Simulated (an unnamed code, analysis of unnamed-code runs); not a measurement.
## V_Ta in LiTaF6 (R-3), charge −1

One charge state (−1) of a vacancy in LiTaF6 (R-3), run in a cell of 64 host atoms with 1 Ta taken out.

Program: the unnamed code. Level of theory: plane-wave PAW DFT, PBEsol; relaxation and single points of a defect supercell at fixed charge in a uniform background. Results are calculated unless marked as measured.

### Step 1. Starting point

The cell holds 63 atoms: 8 Li, 7 Ta and 48 F. Cell: a = 11.134 Å, b = 11.134 Å, c = 11.134 Å, α = 60.0°, β = 60.0°, γ = 60.0°. It derives from LiTaF6 (space group R-3). Nearest the centre at fractional (0.500, 0.500, 0.500): F13 at 1.91 Å, F19 at 1.91 Å, F56 at 1.91 Å, F36 at 1.91 Å, F31 at 1.91 Å, F46 at 1.91 Å, Li9 at 3.94 Å, Li17 at 3.94 Å. The cell carries charge −1.

Known beforehand: the electronic dielectric constant, 2.05, and the static one, 6.02, from a response run on this crystal (DFPT, PBEsol) at that run's own cell.

The cell's shortest repeat is 11.1 Å.

The run is spin-polarised, with the moment locked to 2 μB.

### Step 2. Geometry, PBEsol

Random displacements of about 0.05 Å break the site symmetry at the start, so that the relaxation can reach a distorted minimum if there is one. Forces are taken at the zone centre alone. The cell holds 1 electron more than the neutral one, with a uniform background that keeps it neutral on the whole. The moment is locked at 2 μB to get this spin state; other moments, where tried, are runs of their own.

qm1_M2.relax_smeared/input.yaml

```yaml
crystal:
  lattice:
    - [5.56337654, 3.21201698, 9.09339948]
    - [-5.56337654, 3.21201698, 9.09339948]
    - [0.0, -6.42403385, 9.09339952]
  atoms:
    - { symbol: Li, position: [0.25, 0.25, 0.25] }
    - { symbol: Ta, position: [0.0, 0.0, 0.0] }
    - { symbol: F, position: [0.37582076, 0.12111146, 0.38199118] }
    - { symbol: F, position: [0.12111146, 0.38199118, 0.37582076] }
    - { symbol: F, position: [0.38199118, 0.37582076, 0.12111146] }
    - { symbol: F, position: [0.12417924, 0.37888854, 0.11800882] }
    - { symbol: F, position: [0.37888854, 0.11800882, 0.12417924] }
    - { symbol: F, position: [0.11800882, 0.12417924, 0.37888854] }
    - { symbol: Li, position: [0.25, 0.25, 0.75] }
    - { symbol: Ta, position: [0.0, 0.0, 0.5] }
    - { symbol: F, position: [0.37582076, 0.12111146, 0.88199118] }
    - { symbol: F, position: [0.12111146, 0.38199118, 0.87582076] }
    - { symbol: F, position: [0.38199118, 0.37582076, 0.62111146] }
    - { symbol: F, position: [0.12417924, 0.37888854, 0.61800882] }
    - { symbol: F, position: [0.37888854, 0.11800882, 0.62417924] }
    - { symbol: F, position: [0.11800882, 0.12417924, 0.87888854] }
    - { symbol: Li, position: [0.25, 0.75, 0.25] }
    - { symbol: Ta, position: [0.0, 0.5, 0.0] }
    - { symbol: F, position: [0.37582076, 0.62111146, 0.38199118] }
    - { symbol: F, position: [0.12111146, 0.88199118, 0.37582076] }
    - { symbol: F, position: [0.38199118, 0.87582076, 0.12111146] }
    - { symbol: F, position: [0.12417924, 0.87888854, 0.11800882] }
    - { symbol: F, position: [0.37888854, 0.61800882, 0.12417924] }
    - { symbol: F, position: [0.11800882, 0.62417924, 0.37888854] }
    - { symbol: Li, position: [0.25, 0.75, 0.75] }
    - { symbol: Ta, position: [0.0, 0.5, 0.5] }
    - { symbol: F, position: [0.37582076, 0.62111146, 0.88199118] }
    - { symbol: F, position: [0.12111146, 0.88199118, 0.87582076] }
    - { symbol: F, position: [0.38199118, 0.87582076, 0.62111146] }
    - { symbol: F, position: [0.12417924, 0.87888854, 0.61800882] }
    - { symbol: F, position: [0.37888854, 0.61800882, 0.62417924] }
    - { symbol: F, position: [0.11800882, 0.62417924, 0.87888854] }
    - { symbol: Li, position: [0.75, 0.25, 0.25] }
    - { symbol: Ta, position: [0.5, 0.0, 0.0] }
    - { symbol: F, position: [0.87582076, 0.12111146, 0.38199118] }
    - { symbol: F, position: [0.62111146, 0.38199118, 0.37582076] }
    - { symbol: F, position: [0.88199118, 0.37582076, 0.12111146] }
    - { symbol: F, position: [0.62417924, 0.37888854, 0.11800882] }
    - { symbol: F, position: [0.87888854, 0.11800882, 0.12417924] }
    - { symbol: F, position: [0.61800882, 0.12417924, 0.37888854] }
    - { symbol: Li, position: [0.75, 0.25, 0.75] }
    - { symbol: Ta, position: [0.5, 0.0, 0.5] }
    - { symbol: F, position: [0.87582076, 0.12111146, 0.88199118] }
    - { symbol: F, position: [0.62111146, 0.38199118, 0.87582076] }
    - { symbol: F, position: [0.88199118, 0.37582076, 0.62111146] }
    - { symbol: F, position: [0.62417924, 0.37888854, 0.61800882] }
    - { symbol: F, position: [0.87888854, 0.11800882, 0.62417924] }
    - { symbol: F, position: [0.61800882, 0.12417924, 0.87888854] }
    - { symbol: Li, position: [0.75, 0.75, 0.25] }
    - { symbol: Ta, position: [0.5, 0.5, 0.0] }
    - { symbol: F, position: [0.87582076, 0.62111146, 0.38199118] }
    - { symbol: F, position: [0.62111146, 0.88199118, 0.37582076] }
    - { symbol: F, position: [0.88199118, 0.87582076, 0.12111146] }
    - { symbol: F, position: [0.62417924, 0.87888854, 0.11800882] }
    - { symbol: F, position: [0.87888854, 0.61800882, 0.12417924] }
    - { symbol: F, position: [0.61800882, 0.62417924, 0.37888854] }
    - { symbol: Li, position: [0.75, 0.75, 0.75] }
    - { symbol: F, position: [0.87582076, 0.62111146, 0.88199118] }
    - { symbol: F, position: [0.62111146, 0.88199118, 0.87582076] }
    - { symbol: F, position: [0.88199118, 0.87582076, 0.62111146] }
    - { symbol: F, position: [0.62417924, 0.87888854, 0.61800882] }
    - { symbol: F, position: [0.87888854, 0.61800882, 0.62417924] }
    - { symbol: F, position: [0.61800882, 0.62417924, 0.87888854] }
  host:
    repeats: [2, 2, 2]
    atoms:
      - { symbol: Li, position: [0.5, 0.5, 0.5] }
      - { symbol: Ta, position: [0.0, 0.0, 0.0] }
      # ... 6 more atoms of the perfect host
total_charge: -1
basis:
  ecutwfc: 420
  xc_grid: 2
hamiltonian:
  xc: pbesol
kpoints:
  mp_grid: { grid: [1, 1, 1] }
magnetization:
  spin_polarized: true
  initial_magnetization: 2
  spin_locking: { lock_magnetization: hard }
scf:
  occupations: { method: fermi_dirac, width: 0.01 }
  max_iter: 80
output:
  forces: true
  charged_corrections:
    epsilon: 2.05
    static_epsilon: 6.02
    defect_position: [0.5, 0.5, 0.5]
relax:
  f_tol: 0.01
  max_steps: 80
  random_displacement: { amplitude: 0.05, seed: 1157 }
checkpoint:
  write: "../qm1_M2.relax_smeared.run"
  compress: false
  write_wavefunctions: true
  write_every: 100000
```

Run with:

```bash
$ dft run input.yaml --threads 4 --pin off --max-ram 7536MiB --backend cpu --events-out ev --progress --plain --runs-dir out
```

Numbers of over 12 decimals in the logs are rounded to 6 here.

What it wrote:

```text
[... repeated set-up lines and file paths are left out, and long positions are rounded to six places ...]
Engine: dft, aarch64-unknown-linux-gnu
Pseudopotentials: kind: paw
Pseudopotential: Li, paw, valence charge 3, recommended cutoff 420 eV (normal), Li.paw
Pseudopotential: Ta, paw, valence charge 13, recommended cutoff 420 eV (normal), Ta.paw
Pseudopotential: F, paw, valence charge 7, recommended cutoff 420 eV (normal), F.paw
Functional definition: PBEsol
  exchange = pbesol_x
  correlation = pbesol_c
Crystal: 63 atoms, lattice volume = 974.976 Å³
Basis set: ecut = 420 eV, 19063 PW (Γ), exchange–correlation on 150×150×150 points (8 copies of the dense FFT grid, shifted against one another)
Bands: 290, of which v1, the nominal top of the filled ones, is band 226 counted from 1 (225 counted from 0)
Symmetry: 1 space group operations
k-points: 1
Non-local potential: Li, projectors of the file, l = 0: 3, l = 1: 2, l = 2: 1
Non-local potential: Ta, projectors of the file, l = 0: 3, l = 1: 2, l = 2: 2, l = 3: 1
Non-local potential: F, projectors of the file, l = 0: 2, l = 1: 2, l = 2: 1
PAW form: soft (Blöchl's): semilocal exchange-correlation on the pseudo side does not see the compensation charge
PAW frozen core: Ta, regenerated for the run's functional, and the local potential with it (the file was generated under x = pbe(κ = 0.804, μ = 0.219515), c = pbe(β = 0.066725))
PAW frozen core: F, regenerated for the run's functional, and the local potential with it (the file was generated under x = pbe(κ = 0.804, μ = 0.219515), c = pbe(β = 0.066725))
PAW one-centre angular grid: Li, 110 points (default); XC on 64 Gauss nodes
PAW one-centre angular grid: Ta, 590 points (default); XC on 64 Gauss nodes
PAW one-centre angular grid: F, 110 points (default); XC on 64 Gauss nodes
Initial density: superposition of atomic densities (chi_scale 0.1, normalization cell, long waves kept (reshape's long-wave potential 0.85 eV rms))
Starting moments: Σ|m| = 2 μB on 63 of 63 sites
Initial wavefunctions: pseudopotential atomic-orbital guess
Functional: x = pbesol(κ = 0.804, μ = 0.123457), c = pbesol(β = 0.046)
SCF iter   1: F=—  HF=-108723.838136 eV  |F-HF|=—  |Δ(HF+E_count)|=         —  Δρ=4.44e-2 (↑3.91e-2 ↓4.44e-2)  dr2=8.57e1  dr2_m=1.56e0  M=2.000 μB ∫|m|=2.707 μB  β_m=0.30  ethr=3.10e-3  ⟨swp⟩=6.0  Hψ=2122  notcnv=0  defer=19
preconditioner: auto → Resta (q_TF=auto, 2.400 Å⁻¹)  ε∞=5.3  [insulator: Δε(μ)=0.026 eV  Ē_g=9.895 eV  σ=0.010 eV  W_gap=0.56  n_scr=258 (ndim 8)  ℏωp=20.5 eV  f_vac=0.208  D(μ)=38.32/eV (n_scr^D=330)  ε∞_Penn≈5.3]
spin=Collinear: Resta preconditioning applied to the charge; magnetization (m = ρ↑ − ρ↓) channel mixes plain (no charge-response kernel on spin).
SCF iter   2: F=—  HF=-108716.203291 eV  |F-HF|=—  |Δ(HF+E_count)|=    7.63e0  Δρ=2.44e-2 (↑1.99e-2 ↓2.44e-2)  dr2=2.57e1  dr2_m=9.64e-1  M=2.000 μB ∫|m|=2.574 μB  β_m=0.45  ethr=3.10e-3  ⟨swp⟩=3.0  Hψ=1169  notcnv=0  defer=84
SCF iter   3: F=—  HF=-108729.437559 eV  |F-HF|=—  |Δ(HF+E_count)|=    1.32e1  Δρ=9.87e-3 (↑7.89e-3 ↓9.87e-3)  dr2=3.31e0  dr2_m=1.93e-1  M=2.000 μB ∫|m|=2.665 μB  β_m=0.65  ethr=3.10e-3  ⟨swp⟩=3.0  Hψ=1120  notcnv=0  defer=108
SCF iter   4: F=—  HF=-108736.893231 eV  |F-HF|=—  |Δ(HF+E_count)|=    7.46e0  Δρ=5.06e-3 (↑5.06e-3 ↓4.65e-3)  dr2=1.01e0  dr2_m=4.06e-2  M=2.000 μB ∫|m|=2.771 μB  β_m=0.81  ethr=7.33e-4  ⟨swp⟩=2.0  Hψ=1038  notcnv=0  defer=108
SCF iter   5: F=—  HF=-108737.252773 eV  |F-HF|=—  |Δ(HF+E_count)|=   3.60e-1  Δρ=4.05e-3 (↑4.05e-3 ↓3.76e-3)  dr2=2.84e-1  dr2_m=7.54e-2  M=2.000 μB ∫|m|=2.898 μB  β_m=0.84  ethr=2.23e-4  ⟨swp⟩=3.0  Hψ=1000  notcnv=0  defer=108
SCF iter   6: F=—  HF=-108737.666054 eV  |F-HF|=—  |Δ(HF+E_count)|=         —  Δρ=1.37e-2 (↑1.32e-2 ↓1.37e-2)  dr2=3.42e-1  dr2_m=1.28e0  M=2.000 μB ∫|m|=3.661 μB  β_m=1.00  ethr=6.29e-5  ⟨swp⟩=3.0  Hψ=984  notcnv=0  defer=108  κ⁻¹=2.0e-3(r=4)
SCF iter   7: F=—  HF=-108737.529980 eV  |F-HF|=—  |Δ(HF+E_count)|=   1.36e-1  Δρ=2.45e-3 (↑2.45e-3 ↓2.37e-3)  dr2=6.04e-2  dr2_m=3.28e-2  M=2.000 μB ∫|m|=3.707 μB  β_m=0.84  ethr=1.11e-5  ⟨swp⟩=3.0  Hψ=1075  notcnv=0  defer=108
SCF iter   8: F=—  HF=-108737.540490 eV  |F-HF|=—  |Δ(HF+E_count)|=   1.05e-2  Δρ=1.60e-3 (↑1.02e-3 ↓1.60e-3)  dr2=2.68e-2  dr2_m=6.06e-3  M=2.000 μB ∫|m|=3.726 μB  β_m=0.86  ethr=1.11e-5  ⟨swp⟩=3.0  Hψ=917  notcnv=0  defer=108
SCF iter   9: F=—  HF=-108737.542582 eV  |F-HF|=—  |Δ(HF+E_count)|=   2.09e-3  Δρ=1.31e-3 (↑9.20e-4 ↓1.31e-3)  dr2=1.71e-2  dr2_m=4.59e-3  M=2.000 μB ∫|m|=3.714 μB  β_m=0.84  ethr=5.93e-6  ⟨swp⟩=3.0  Hψ=942  notcnv=0  defer=108
SCF iter  10: F=—  HF=-108737.545718 eV  |F-HF|=—  |Δ(HF+E_count)|=   3.14e-3  Δρ=9.33e-4 (↑6.19e-4 ↓9.33e-4)  dr2=3.03e-3  dr2_m=3.53e-3  M=2.000 μB ∫|m|=3.714 μB  β_m=0.92  ethr=3.79e-6  ⟨swp⟩=2.0  Hψ=940  notcnv=0  defer=108
SCF iter  11: F=—  HF=-108737.547641 eV  |F-HF|=—  |Δ(HF+E_count)|=   1.92e-3  Δρ=9.94e-4 (↑6.07e-4 ↓9.94e-4)  dr2=2.42e-3  dr2_m=3.92e-3  M=2.000 μB ∫|m|=3.715 μB  β_m=0.96  ethr=6.70e-7  ⟨swp⟩=2.5  Hψ=881  notcnv=0  defer=108
SCF iter  12: F=—  HF=-108737.548974 eV  |F-HF|=—  |Δ(HF+E_count)|=   1.33e-3  Δρ=9.26e-4 (↑6.23e-4 ↓9.26e-4)  dr2=2.16e-3  dr2_m=3.65e-3  M=2.000 μB ∫|m|=3.716 μB  β_m=0.76  ethr=5.36e-7  ⟨swp⟩=2.0  Hψ=880  notcnv=0  defer=108
SCF iter  13: F=—  HF=-108737.550392 eV  |F-HF|=—  |Δ(HF+E_count)|=   1.42e-3  Δρ=9.30e-4 (↑5.86e-4 ↓9.30e-4)  dr2=2.13e-3  dr2_m=3.52e-3  M=2.000 μB ∫|m|=3.719 μB  β_m=0.05  ethr=4.78e-7  ⟨swp⟩=2.5  Hψ=881  notcnv=0  defer=108
SCF iter  14: F=—  HF=-108737.550818 eV  |F-HF|=—  |Δ(HF+E_count)|=   4.27e-4  Δρ=8.82e-4 (↑6.52e-4 ↓8.82e-4)  dr2=2.26e-3  dr2_m=3.53e-3  M=2.000 μB ∫|m|=3.720 μB  β_m=0.36  ethr=4.72e-7  ⟨swp⟩=2.0  Hψ=880  notcnv=0  defer=108
SCF iter  15: F=-108737.553943 eV  HF=-108737.553918 eV  |F-HF|=2.51e-5  |Δ(HF+E_count)|=   3.10e-3  Δρ=7.78e-4 (↑5.46e-4 ↓7.78e-4)  dr2=2.11e-3  dr2_m=2.60e-3  M=2.000 μB ∫|m|=3.726 μB  β_m=0.90  ethr=4.72e-7  ⟨swp⟩=3.0  Hψ=939  notcnv=0  defer=108
SCF iter  16: F=-108737.554759 eV  HF=-108737.555894 eV  |F-HF|=1.14e-3  |Δ(HF+E_count)|=   1.98e-3  Δρ=7.89e-4 (↑3.61e-4 ↓7.89e-4)  dr2=3.83e-3  dr2_m=1.78e-3  M=2.000 μB ∫|m|=3.738 μB  β_m=0.95  ethr=4.66e-7  ⟨swp⟩=3.0  Hψ=1083  notcnv=0  defer=108
SCF iter  17: F=-108737.553401 eV  HF=-108737.554240 eV  |F-HF|=8.40e-4  |Δ(HF+E_count)|=   1.65e-3  Δρ=1.30e-3 (↑8.74e-4 ↓1.30e-3)  dr2=6.90e-3  dr2_m=6.25e-3  M=2.000 μB ∫|m|=3.748 μB  β_m=0.98  ethr=4.66e-7  ⟨swp⟩=3.0  Hψ=1054  notcnv=0  defer=108  recentre
[...]
relax step  37: F+E_penalty+E_count = -108742.32623663 eV  Δ(F+E_penalty+E_count) = +1.240e-3 eV  max|allowed force component| = 1.074e-1 eV/Å  Δτ_max = 0.2000 Å  (10 SCF iters, dr2 threshold 4.13e-7 eV, rejected (line search))
relax step  38: F+E_penalty+E_count = -108742.33656960 eV  Δ(F+E_penalty+E_count) = -9.093e-3 eV  max|allowed force component| = 3.618e-2 eV/Å  Δτ_max = 0.0976 Å  (10 SCF iters, accepted)
relax step  39: F+E_penalty+E_count = -108742.33828896 eV  Δ(F+E_penalty+E_count) = -1.719e-3 eV  max|allowed force component| = 2.806e-2 eV/Å  Δτ_max = 0.0395 Å  (8 SCF iters, dr2 threshold 1.25e-7 eV, accepted)
relax step  40: F+E_penalty+E_count = -108742.33952866 eV  Δ(F+E_penalty+E_count) = -1.240e-3 eV  max|allowed force component| = 1.642e-2 eV/Å  Δτ_max = 0.0323 Å  (7 SCF iters, dr2 threshold 2.38e-7 eV, accepted)
relax step  41: F+E_penalty+E_count = -108742.34007169 eV  Δ(F+E_penalty+E_count) = -5.430e-4 eV  max|allowed force component| = 1.387e-2 eV/Å  Δτ_max = 0.0196 Å  (8 SCF iters, accepted)
relax step  42: F+E_penalty+E_count = -108742.34036551 eV  Δ(F+E_penalty+E_count) = -2.938e-4 eV  max|allowed force component| = 1.078e-2 eV/Å  Δτ_max = 0.0195 Å  (7 SCF iters, accepted)
SCF iter   1: F=—  HF=-108742.338373 eV  |F-HF|=—  |Δ(HF+E_count)|=         —  Δρ=5.33e-4 (↑4.47e-4 ↓5.33e-4)  dr2=1.44e-3  dr2_m=3.60e-4  M=2.000 μB ∫|m|=2.120 μB  β_m=0.65  ethr=3.26e-6  ⟨swp⟩=5.0  Hψ=1578  notcnv=0  defer=112
SCF iter   2: F=—  HF=-108742.340473 eV  |F-HF|=—  |Δ(HF+E_count)|=   2.10e-3  Δρ=1.84e-4 (↑1.55e-4 ↓1.84e-4)  dr2=1.66e-4  dr2_m=5.75e-5  M=2.000 μB ∫|m|=2.120 μB  β_m=0.63  ethr=3.19e-7  ⟨swp⟩=2.0  Hψ=1052  notcnv=0  defer=112
SCF iter   3: F=—  HF=-108742.340546 eV  |F-HF|=—  |Δ(HF+E_count)|=   7.31e-5  Δρ=2.77e-5 (↑2.76e-5 ↓2.77e-5)  dr2=1.08e-5  dr2_m=1.37e-6  M=2.000 μB ∫|m|=2.120 μB  β_m=0.69  ethr=3.68e-8  ⟨swp⟩=2.0  Hψ=960  notcnv=0  defer=112
SCF iter   4: F=—  HF=-108742.340548 eV  |F-HF|=—  |Δ(HF+E_count)|=   2.23e-6  Δρ=9.60e-6 (↑9.38e-6 ↓9.60e-6)  dr2=1.97e-6  dr2_m=4.08e-8  M=2.000 μB ∫|m|=2.120 μB  β_m=0.68  ethr=2.38e-9  ⟨swp⟩=2.0  Hψ=960  notcnv=0  defer=112
SCF iter   5: F=—  HF=-108742.340549 eV  |F-HF|=—  |Δ(HF+E_count)|=   4.02e-7  Δρ=2.22e-6 (↑2.05e-6 ↓2.22e-6)  dr2=1.18e-7  dr2_m=3.76e-9  M=2.000 μB ∫|m|=2.120 μB  β_m=0.84  ethr=4.36e-10  ⟨swp⟩=2.0  Hψ=960  notcnv=0  defer=112
SCF iter   6: F=-108742.340549 eV  HF=-108742.340549 eV  |F-HF|=2.18e-8  |Δ(HF+E_count)|=   1.31e-7  Δρ=1.18e-6 (↑1.16e-6 ↓1.18e-6)  dr2=3.51e-8  dr2_m=1.24e-10  M=2.000 μB ∫|m|=2.120 μB  ethr=2.21e-11  ⟨swp⟩=1.0  Hψ=1600  notcnv=0
SCF 43 converged in 6 iterations: F = -108742.340549 eV  dr2 = 3.51e-8
relax step  43: F+E_penalty+E_count = -108742.34054897 eV  Δ(F+E_penalty+E_count) = -1.835e-4 eV  max|allowed force component| = 6.173e-3 eV/Å  Δτ_max = 0.0128 Å  (6 SCF iters, accepted)
NSCF: frozen V_eff on 1 k-points
the band table was solved once a step of the walk had ended and its energy, with any forces and stress, was formed, with the checks that follow a solve (2165 applications of the Hamiltonian). They found nothing against the state; [...]
SCF converged after 6 iterations
Stability checked in part: among states of this total moment the steps that led to this state did not find it unstable. No probe was made; neither looks for a lower state of another moment (fixed_total_moment; see scf.lower_state_search)
Magnetization: 2.0000 μB (227.0000 up, 225.0000 down)
Absolute magnetization: 2.1215 μB (∫|ρ↑−ρ↓|, with the PAW one-centre terms)
Spin contamination: 0.0046 ħ² per cell (⟨S²⟩ above its minimum at these occupations)
Per-site moments (μB) at R_I (Å): [(6.519541293861898e-7, 0.835949), (3.0170871064520554e-7, 0.766640), (-9.8422133491132e-6, 0.788104), [... 60 left out ...]
Free energy (F): -108742.340549 eV
Harris-Foulkes:  -108742.340549 eV  (|F-HF|=2.18e-8)
Internal energy: -108742.340549 eV  (E = F + TS)
E sigma→0 (E₀):  -108742.340549 eV
Fermi energy:    0.161872 (↑ 0.849719, ↓ 0.160632) eV
--- Per-component energies (eV) ---
  E_band       = -5901.907335
  E_kinetic    = 12561.972264
  E_local      = -47162.754854  (includes V_loc(G=0)·N_el)
  E_nonlocal   = 3397.197615
  E_hartree    = 17859.034573
  E_xc         = -5349.332413
  E_vxc        = -6363.977203  (∫ρ·V_xc dr)
  E_paw        = -67355.729176  (= ΣΔE_a)
  E_vpaw       = -4052.517055  (= ΣTr[D̂ρ^β])
  E_aug_tail   = 0.098296  (compensation charges beyond the density's cutoff)
  E_ewald      = -22696.359626
  E_core_change = 3.532772  (= ΣΔE_core)
  E_smearing   = -0.000000  (= −TS)
  E_closure    = 0.000000  (closes the sum)
  E_deformation_potential = -9.328954  (in the stress; not in F)
  Σ components = -108742.340549   (vs F -108742.340549, Δ=0.00e0)
--- Forces (eV/Å), atoms counted from 1 ---
  atom   1  Li    -0.00059369    -0.00042205    -0.00020071
  atom   2  Ta     0.00617256    -0.00132660    -0.00185406
  [... 10 atoms left out ...]
  atom  13  F     -0.00107617     0.00233640     0.00119129
  [... 3 atoms left out ...]
  atom  17  Li     0.00035016     0.00087990    -0.00256337
  [... 1 atom left out ...]
  atom  19  F      0.00093258     0.00109112     0.00315059
  [... 5 atoms left out ...]
  atom  25  Li     0.00234906     0.00115877    -0.00070918
  [... 5 atoms left out ...]
  atom  31  F      0.00044945    -0.00293472    -0.00022729
  [... 4 atoms left out ...]
  atom  36  F      0.00239976    -0.00454807    -0.00183769
  [... 4 atoms left out ...]
  atom  41  Li     0.00042585     0.00022392    -0.00035533
  [... 4 atoms left out ...]
  atom  46  F      0.00131395    -0.00175506     0.00070857
  [... 2 atoms left out ...]
  atom  49  Li    -0.00041753     0.00067203     0.00094682
  [... 6 atoms left out ...]
  atom  56  F     -0.00331978     0.00451115    -0.00415492
  [... 7 atoms left out ...]
  max |Σ_I F_I| component: 5.84e-5 eV/Å
--- Charged-cell corrections in eV (Makov–Payne, q = -1.000 e, ε = 6.020) ---
  F (periodic)     = -108742.340549  (uncorrected; the corrections below are reported, never added to it)
  E_corr1          = +0.348364  (monopole, q²α_M/2εL)
  F Makov-Payne    = -108741.992185  (F + E_corr1; no measured alignment; for a localised charge, not one spread in a band: unchecked)
  no potential alignment in this run, which stands beside a crystal: run the host's input off dft write-host-input, and read the two finished runs by dft place-levels (neither reads a slab, a wire or a sheet, whose cell leaves a vacuum)
--- Band table (eV) ---
  k-point 0 ↑: bands = ["-67.7526", "-67.7456", "-67.5460", "-67.5071", [... 282 left out ...] "11.9178", "12.0198", "12.4812", "12.6687"]
  k-point 0 ↓: bands = ["-67.7527", "-67.7456", "-67.5459", "-67.5071", [... 282 left out ...] "11.9320", "12.0328", "12.5023", "12.6811"]
--- Relaxed structure (43 steps of the walk, 42 accepted, 0 SCFs on fresh bases) ---
  F+E_penalty+E_count = -108742.34054897 eV   max|allowed force component| = 6.173e-3 eV/Å
  atoms:
    - { symbol: Li, position: [0.255737, 0.244978, 0.246625] }
    - { symbol: Ta, position: [-0.003177, 0.005799, 0.001578] }
    [... 10 atoms left out ...]
    - { symbol: F, position: [0.415768, 0.352829, 0.560750] }
    [... 3 atoms left out ...]
    - { symbol: Li, position: [0.238848, 0.757252, 0.246815] }
    [... 1 atom left out ...]
    - { symbol: F, position: [0.387747, 0.625616, 0.337058] }
    [... 5 atoms left out ...]
    - { symbol: Li, position: [0.243409, 0.756767, 0.767825] }
    [... 5 atoms left out ...]
    - { symbol: F, position: [0.301396, 0.554536, 0.547082] }
    [... 4 atoms left out ...]
    - { symbol: F, position: [0.673984, 0.569756, 0.325631] }
    [... 4 atoms left out ...]
    - { symbol: Li, position: [0.757869, 0.242916, 0.756768] }
    [... 4 atoms left out ...]
    - { symbol: F, position: [0.585770, 0.376597, 0.695210] }
    [... 2 atoms left out ...]
    - { symbol: Li, position: [0.752455, 0.722638, 0.248879] }
    [... 6 atoms left out ...]
    - { symbol: F, position: [0.632494, 0.469279, 0.521791] }
    [... 7 atoms left out ...]
```

Elapsed: 9.6 min, on 4 threads of Arm Neoverse V2, shared host; peak memory 2 GiB; 37 min of CPU time.

[end of part 1 of 2]

[Logs are printed without paths, hosts, clocks, repeated set-up lines and the standing remarks that a program may print on its own settings, such as how far it seeks lower states.]

[Hosts, paths, dates, database ids (printed as entryN), source tags and the programs' standing remarks are cut or masked in the printed files.]

[A defect's name tells the site on which it was built; relaxed atoms can leave that site.]

[For some hosts the program warned that the k-mesh of the response run may be too coarse for force constants and the static dielectric constant; such warnings are not shown here.]
